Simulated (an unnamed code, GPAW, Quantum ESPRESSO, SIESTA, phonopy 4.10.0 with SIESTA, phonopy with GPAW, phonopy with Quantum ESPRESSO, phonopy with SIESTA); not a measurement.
# Hf (Hafnium): modes at Γ in several programs, part 3 of 3

Wanted: relaxed cell and Γ modes of Hf (Hafnium), from more than one program.

unnamed code; DFT LDA, scalar-relativistic, plane waves, PAW (first level; the others are named where they enter).

So far, highest optical zone-centre mode (no LO-TO term) (cm⁻¹): step 5 (linear response in the unnamed code, LDA) 118; step 7 (force constants by phonopy, Quantum ESPRESSO LDA) 117; step 11 (force constants by phonopy, GPAW LDA (own cell)) 116.

### Step 13. Displaced cells, SIESTA LDA DZP

Strictly confined atomic orbitals (DZP) keep the basis small; forces then carry an error of the basis and a ripple from the real-space grid.

This step: DFT LDA, numerical atomic orbitals (DZP), PseudoDojo norm-conserving pseudopotentials converted to PSML (SIESTA 5.4.2).

Input file forces.py:

```python
import os
import numpy as np
from ase.io import read, write
from ase.units import Rydberg
from ase.calculators.siesta import Siesta
from ase.calculators.siesta.parameters import Species
from glob import glob

def calculator(label):
    return Siesta(label='siesta', directory=label, command='mpirun -n 2 siesta < PREFIX.fdf > PREFIX.out', xc='PW92', basis_set='DZP',
                  energy_shift=0.005 * Rydberg, mesh_cutoff=800 * Rydberg, spin='non-polarized', pseudo_path=os.path.abspath('pseudo'), symlink_pseudos=True,
                  species=[Species(symbol=e, basis_set='DZP', pseudopotential=e + '.psml') for e in ['Hf']],
                  fdf_arguments={'kgrid.MonkhorstPack': ['15 0 0 0.0', '0 15 0 0.0', '0 0 8 0.0'], 'SCF.DM.Tolerance': 1e-6, 'MaxSCFIterations': 200, 'SCF.MustConverge': True,
                                 'ElectronicTemperature': '0.1 eV', 'SCF.Mixer.Weight': 0.2, 'SCF.Mixer.History': 8, 'Diag.ParallelOverK': True,
                                 'Grid.CellSampling': ['0.5 0.5 0.0', '0.5 0.0 0.5', '0.0 0.5 0.5']})

forces = []
for name in sorted(glob('POSCAR-*')):
    atoms = read(name, format='vasp')
    atoms.calc = calculator(name.replace('POSCAR', 'disp'))
    forces.append(atoms.get_forces())
    print(name, 'energy', round(atoms.get_potential_energy(), 6), 'eV  largest force', round(float(abs(forces[-1]).max()), 5), 'eV/A', flush=True)
np.save('forces.npy', np.array(forces))
```

Input file POSCAR:

```
Hf
 1.0000000000000000
     3.1215678470304131    0.0000000000288751    0.0000000000000000
    -1.5607839235402132    2.7033570551505965    0.0000000000000000
     0.0000000000000000    0.0000000000000000    4.9370719104091298
 Hf 
   2
Direct
  0.3333333333333335  0.6666666666666667  0.2500000000000000
  0.6666666666666669  0.3333333333333334  0.7500000000000002
```

Input file displace.py:

```python
import phonopy
from phonopy.interface.calculator import read_crystal_structure, write_supercells_with_displacements

cell, info = read_crystal_structure('POSCAR', interface_mode='vasp')
ph = phonopy.Phonopy(cell, supercell_matrix=[1, 1, 1], primitive_matrix='P')
ph.generate_displacements(distance=0.01)
write_supercells_with_displacements('vasp', ph.supercell, ph.supercells_with_displacements)
ph.save('phonopy_disp.yaml')
print(len(ph.supercells_with_displacements), 'displaced supercells of', len(ph.supercell), 'atoms')
```

Launch:

```sh
python displace.py
python forces.py
```

What it wrote:

```text
POSCAR-001 energy -3071.180035 eV  largest force 0.04216 eV/A
```

Hardware: 2 MPI ranks of Intel Xeon Platinum 8259CL at 2.50GHz (Skylake/Cascade Lake), shared host.

Worked out from the results:

```yaml
net_force_left_over_by_displaced_cell: 3.00e-5 eV/Å
```

The largest force component is 0.042 eV/Å.

### Step 14. Force constants by phonopy, SIESTA LDA DZP

Input file phonons.py:

```python
import numpy as np
import phonopy

ph = phonopy.load('phonopy_disp.yaml', produce_fc=False, is_nac=False)
f = np.load('forces.npy')
ph.forces = f - f.mean(axis=1, keepdims=True)
ph.produce_force_constants()
ph.symmetrize_force_constants()
ph.run_qpoints([[0, 0, 0]])
print('THz', np.round(ph.qpoints.frequencies[0], 3))
ph.set_irreps([0, 0, 0], degeneracy_tolerance=0.05)
ph.show_irreps()
```

Launch:

```sh
python phonons.py
```

What it wrote:

```text
THz [-0.    -0.     0.     2.15   2.15   3.695]

-------------------------------
  Irreducible representations
-------------------------------
q-point: [0. 0. 0.]
Point group: 6/mmm
Point group at q-point: 6/mmm

Original rotation matrices:

     1         2         3         4         5         6
 --------  --------  --------  --------  --------  --------
  1  0  0  -1  0  0   1 -1  0  -1  1  0   0 -1  0   0  1  0
  0  1  0   0 -1  0   1  0  0  -1  0  0   1 -1  0  -1  1  0
  0  0  1   0  0 -1   0  0  1   0  0 -1   0  0  1   0  0 -1

     7         8         9        10        11        12
 --------  --------  --------  --------  --------  --------
[...]
13        14        15        16        17        18
 --------  --------  --------  --------  --------  --------
[...]
19        20        21        22        23        24
[...]
Transformation matrix:

 1.000 -0.000  0.000
 0.000  1.000  0.000
 0.000  0.000  1.000

Rotation matrices after transformation matrix:

     E         i        C6        S3        C3        S6
[...]
C2        sgh       C3        S6        C6        S3
[...]
C2''       sgv       C2'       sgd      C2''       sgv
 --------  --------  --------  --------  --------  --------
[...]
C2'       sgd      C2''       sgv       C2'       sgd
 --------  --------  --------  --------  --------  --------
[...]
1  0  0  -1  0  0   1 -1  0  -1  1  0   0 -1  0   0  1  0
  0  0 -1   0  0  1   0  0 -1   0  0  1   0  0 -1   0  0  1

Character table:

  1 (  -0.000): Not found. Try adjusting tolerance value in IRREPS.
    ( 3,   0.0) ( 3, 180.0) ( 2,   0.0) ( 2, 180.0) ( 0,   0.0) ( 0,   0.0)
    ( 1, 180.0) ( 1,   0.0) ( 0,   0.0) ( 0,   0.0) ( 2,   0.0) ( 2, 180.0)
    ( 1, 180.0) ( 1,   0.0) ( 1, 180.0) ( 1,   0.0) ( 1, 180.0) ( 1,   0.0)
[...]
4 (   2.150): E2g
[...]
6 (   3.695): B1g
[...]
( 1, 180.0) ( 1, 180.0) ( 1,   0.0) ( 1,   0.0) ( 1, 180.0) ( 1, 180.0)
    ( 1,   0.0) ( 1,   0.0) ( 1, 180.0) ( 1, 180.0) ( 1,   0.0) ( 1,   0.0)
```

Numbers from this step:

```
highest optical zone-centre mode (no LO-TO term) : 123.3 cm⁻¹
lowest optical zone-centre mode                  : 71.71 cm⁻¹
```

No LO-TO term; unit eigenvectors of the mass-weighted matrix. Modes at Γ:

```
mode  frequency (cm⁻¹)
   1               0.0
   2               0.0
   3               0.0
   4              71.7
   5              71.7
   6             123.3
```

The highest optical mode goes from 118 cm⁻¹ in the first level to 123 cm⁻¹ in the same cell.

### Step 15. Side by side: unnamed-code LDA and SIESTA LDA DZP

Modes are paired by rank here, not by symmetry.

Worked out from the results:

```yaml
root_mean_square_difference: 3.56 cm⁻¹
largest_difference: 5.39 cm⁻¹
```

Mode numbers are those of the first run; the acoustic modes at Γ are left out. Frequencies side by side, by row:

| q (reciprocal lattice) | mode | unnamed-code LDA (cm⁻¹) | SIESTA LDA DZP (cm⁻¹) |
| --- | --- | --- | --- |
| 0 0 0 | 4 | 69.58 | 71.71 |
| 0 0 0 | 5 | 69.58 | 71.71 |
| 0 0 0 | 6 | 117.9 | 123.3 |

The largest difference on the solved modes is 5.4 cm⁻¹, 4.6 % of the first level's highest frequency, between 118 and 123 cm⁻¹ as paired by rank.

### Step 16. The ladder

Results are set side by side.

Optical modes at the zone centre, no LO-TO term. Levels:

| level | volume (Å³/atom) | highest (cm⁻¹) | median (cm⁻¹) | lowest optical (cm⁻¹) | imaginary modes | CPU time (s) |
| --- | --- | --- | --- | --- | --- | --- |
| unnamed-code LDA | 20.83 | 117.9 | 69.6 | 69.6 | 0 | 111.2 |
| Quantum ESPRESSO LDA JTH PAW 40 | 20.83 | 116.7 | 70.4 | 70.4 | 0 | – |
| GPAW LDA 600 (own cell) | 20.91 | 115.7 | 70.9 | 70.9 | 0 | – |
| SIESTA LDA DZP | 20.83 | 123.3 | 71.7 | 71.7 | 0 | – |

The highest mode spans 115.7 to 123.3 cm⁻¹ over the rows.

### Step 17. Results

| Quantity | Value |
| --- | --- |
| space group after relaxation | P6_3/mmc |
| volume per atom | 20.8 Å³ |
| highest and lowest optical mode, unnamed-code LDA | 118 and 70 cm⁻¹ |
| highest and lowest optical mode, Quantum ESPRESSO LDA JTH PAW 40 | 117 and 70 cm⁻¹ |
| highest and lowest optical mode, GPAW LDA 600 (own cell) | 116 and 71 cm⁻¹ |
| highest and lowest optical mode, SIESTA LDA DZP | 123 and 72 cm⁻¹ |
| highest optical zone-centre mode (no LO-TO term) (first level) | 117.9 cm⁻¹ |

In words: With unnamed-code LDA the optical modes of Hf (Hafnium) at the zone centre run from 70 to 118 cm⁻¹, so it is stable at Γ. In the first level's cell, Quantum ESPRESSO LDA JTH PAW 40 misses unnamed-code LDA by 0.80 %, and SIESTA LDA DZP, the farthest, misses it by 3.0 % of its highest frequency (root mean square). Each in its own relaxed cell, GPAW LDA 600 misses unnamed-code LDA by 1.4 % of its highest frequency (root mean square). Of the further levels Quantum ESPRESSO LDA JTH PAW 40 and GPAW LDA 600 (own cell) stand closest, 0.61 % apart by the same measure. Where modes are paired by rank, a crossing of modes can hide larger changes than these shares show. No row of the table has an imaginary mode at the zone centre; other wavevectors were not solved. These are harmonic frequencies at zero temperature: anharmonic shifts and linewidths and thermal expansion are left out. Spin-orbit coupling is left out, which can matter for the heavy elements here. In a metal the frequencies hang on the k mesh and the smearing, most of all near Kohn anomalies. The electrons are smeared by 0.1 eV in the forces, which acts like an electron temperature; in a metal or semimetal, modes can move by several per cent with it and with the k mesh.

[Host names and launcher messages were left out of these logs when they were recorded.]

[Logs are printed without paths, hosts, clocks, repeated set-up lines and the standing remarks that a program may print on its own settings, such as how far it seeks lower states.]

[Hosts, paths, dates, database ids (printed as entryN), source tags and the programs' standing remarks are cut or masked in the printed files.]

[This study's Quantum ESPRESSO runs used version 7.5.]
